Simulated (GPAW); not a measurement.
### Dielectric function and optical constants of LiCl

Symmetry: Fm-3m, No. 225, cubic system. The conventional cell has a = 5.130 Å, b = 5.130 Å, c = 5.130 Å, α = 90.00°, β = 90.00°, γ = 90.00°. Cl has 6 Li at 2.56 Å nearest. Nearest to Li lie 6 Cl at 2.56 Å. Farther neighbours and most contacts between anions are not listed.

```xyz
2
Lattice="0.0000 2.5648 2.5648 2.5648 0.0000 2.5648 2.5648 2.5648 0.0000" Properties=species:S:1:pos:R:3 pbc="T T T"
Cl    2.5648    2.5648    2.5648
Li    0.0000    0.0000    0.0000
```

* method: DFT, PBE, plane-wave PAW (GPAW data sets), scalar-relativistic, RPA, optical limit (and 2 further levels or steps)
* program: GPAW 26.7.0
* settings of one run: response mesh 12×12×12, line width 0.15 eV, local field cutoff 50 eV, cutoff 500 eV, RPA kernel
* cost: 3 runs, 25 s in all on 1 thread of Arm Neoverse V2, shared host (the runs of this entry)
* notes: The database entry behind the starting cell differs from later determinations by our own check (0.1 to 0.3 % short, probably kX units). Excitons and phonon-assisted transitions are missing; PBE gaps are as a rule too small, which pulls the onset down and ε∞ up. Distinct maxima of Im ε, read by a parabola through the highest points, lie at 8.02 eV (3.8), 8.69 eV (4.2), 10.04 eV (3.2) and 10.94 eV (3.3).
* electronic dielectric constant ε∞, mean over x, y and z (by symmetry where fewer were run) (RPA): 2.73
* main peak of Im epsilon, first axis: 8.69 eV

At this level (PBE, RPA) LiCl has ε∞ = 2.73 and n = 1.66 at 1550 nm, and Im ε peaks at 8.7 eV. On the mesh the gap is 6.32 eV and the least direct gap 6.32 eV.

[Machine, clock and banner lines and Python warnings are left out of the logs.]

[Logs are printed without paths, hosts, clocks, repeated set-up lines and the standing remarks that a program may print on its own settings, such as how far it seeks lower states.]

[Hosts, paths, dates, database ids (printed as entryN), source tags and the programs' standing remarks are cut or masked in the printed files.]
